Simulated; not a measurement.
An input for the program (LiVS2 (P-3m1)):

```yaml
crystal:
  lattice:
    - [2.39023305, 0.0, -2.39023305]
    - [-2.39023305, 2.39023305, 0.0]
    - [3.54383369, 3.54383369, 3.54383369]
  atoms:
    - { symbol: Li, position: [0.0, 0.0, 0.5] }
    - { symbol: V, position: [0.0, 0.0, 0.0] }
    - { symbol: S, position: [0.3333333333, 0.6666666667, 0.235] }
    - { symbol: S, position: [0.6666666667, 0.3333333333, 0.765] }
kpoints:
  mp_grid: { grid: [12, 12, 4] }
  band_path:
    path:
      - [[0.0, 0.0, 0.0], [0.5, 0.0, 0.0], [0.33333333, 0.33333333, 0.0], [0.0, 0.0, 0.0], [0.0, 0.0, 0.5], [0.5, 0.0, 0.5], [0.33333333, 0.33333333, 0.5], [0.0, 0.0, 0.5]]
      - [[0.5, 0.0, 0.5], [0.5, 0.0, 0.0]]
      - [[0.33333333, 0.33333333, 0.5], [0.33333333, 0.33333333, 0.0]]
    npoints: 10
hamiltonian:
  xc: lda
  pseudopotentials: { kind: nc }
scf:
  occupations: { method: gaussian, width: 0.08 }
  n_extra_bands: 19
  max_iter: 150
output:
  eigenvalues: true
  forces: true
  stress: true
  fatbands: true
```

```sh
dft run input.yaml --threads 4 --pin off --max-ram 9216MiB --backend cpu --events-out ev --progress --plain --runs-dir out
```

Question: Estimate wall time and host memory on 4 threads of Arm Neoverse V1, shared host.

It took 17 s; on shared hardware allow 8.7 s to 35 s. Peak host memory was 0.68 GiB. The sizes that set the cost: 5337 plane waves a state, 69 irreducible k points and 12 SCF cycles.

[Paths, hosts, dates, memory and timing lines, banners, echoed tables and standing remarks are left out of the program output.]

[Logs are printed without paths, hosts, clocks, repeated set-up lines and the standing remarks that a program may print on its own settings, such as how far it seeks lower states.]

[Runs of the session that timed out or met a known fault of the program may be left out.]

[Hosts, paths, dates, database ids (printed as entryN), source tags and the programs' standing remarks are cut or masked in the printed files.]
